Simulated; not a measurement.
# Calculated records

```json
{"subject": "From HSE06 to G0W0: Bi2Se3 (Paraguanajuatite)", "lattice_ang": [[2.0715, 1.196, 9.5453], [-2.0715, 1.196, 9.5453], [0.0, -2.392, 9.5453]], "atoms": [["Bi", 0.4008, 0.4008, 0.4008], ["Bi", 0.5992, 0.5992, 0.5992], ["Se", 0.0, 0.0, 0.0], ["Se", 0.2117, 0.2117, 0.2117], ["Se", 0.7883, 0.7883, 0.7883]], "method": "G0W0 on HSE06, plane waves, PAW (and 1 further level or step)", "program": "unnamed code", "settings_of_one_run": "cutoff 420 eV, 4×4×4 k-mesh, default PAW, empty bands 423, screening cutoff 120 eV, screening contour deformation, QP bands (v2, c2)", "cost": "2 runs, 1.9 min in all on 1 × NVIDIA H100 80GB HBM3 (shared by 6 runs) with 3 threads of AMD EPYC 7R13 (Zen 3), shared host (the runs of this entry)", "notes": "In doubt: masses and optical values from hybrid runs of this build are listed as unsure (in some of the runs), which bears on the screening that GW takes from such a start. The cell and positions come from the Crystallography Open Database and are kept as given unless a step says otherwise. Limits: no spin-orbit coupling. No second run with other bands and screening cutoff is shown, so the distance to the basis limit is not known. On another start, G0W0@PBE runs of this series (4×4×4 mesh, soft_2 PAW; not shown as steps) give 0.341 eV with 188 bands and 60 eV, 0.522 eV with 462 bands and 120 eV and 0.512 eV with 950 bands and 200 eV. The program doubts an edge level of G0W0@PBE with 188 bands (4×4×4, soft_2 PAW). Two runs of this series at another level, not shown as steps, test spin-orbit coupling. PBE+SOC against PBE: 0.308 − 0.220 = +0.088 eV. Mesh, set of files and cutoff are the same, but the valence top lies at another k point, so this need not be the shift of one pair of states. The spin-orbit run sees mesh and listed points alone, so its gap is an upper bound: the coupling can move an edge off these points, and the change over the zone, its sign included where it is small, is not known. The differences hold parts that these runs do not separate: finite bands, cutoffs and mesh, points of the zone that were not corrected, the start of G0W0, spin-orbit coupling missing from it, static nuclei, no electron-hole attraction, and what each experiment reads as the gap. How much each gives is not known from the steps shown.", "results": {"hse06_gap_over_mesh_and_listed_points": "0.646 eV, direct, at k = Γ", "g0w0_hse06_gap_over_7_of_13_irreducible_mesh_points": "0.641 eV, direct, at k = Γ", "gw_settings": "4×4×4 mesh, 423 empty bands, screening to 120 eV", "known_limits": "finite bands, screening cutoff and k mesh; no spin-orbit coupling in G0W0"}}
```

[Paths, hosts, dates, memory and timing lines, banners, echoed tables and standing remarks are left out of the program output.]

[Logs are printed without paths, hosts, clocks, repeated set-up lines and the standing remarks that a program may print on its own settings, such as how far it seeks lower states.]

[Runs of the session that timed out or met a known fault of the program may be left out.]

[Cells called generated may have been cut or substituted from an entry of the Crystallography Open Database or the Materials Project.]

[Hosts, paths, dates, database ids (printed as entryN), source tags and the programs' standing remarks are cut or masked in the printed files.]
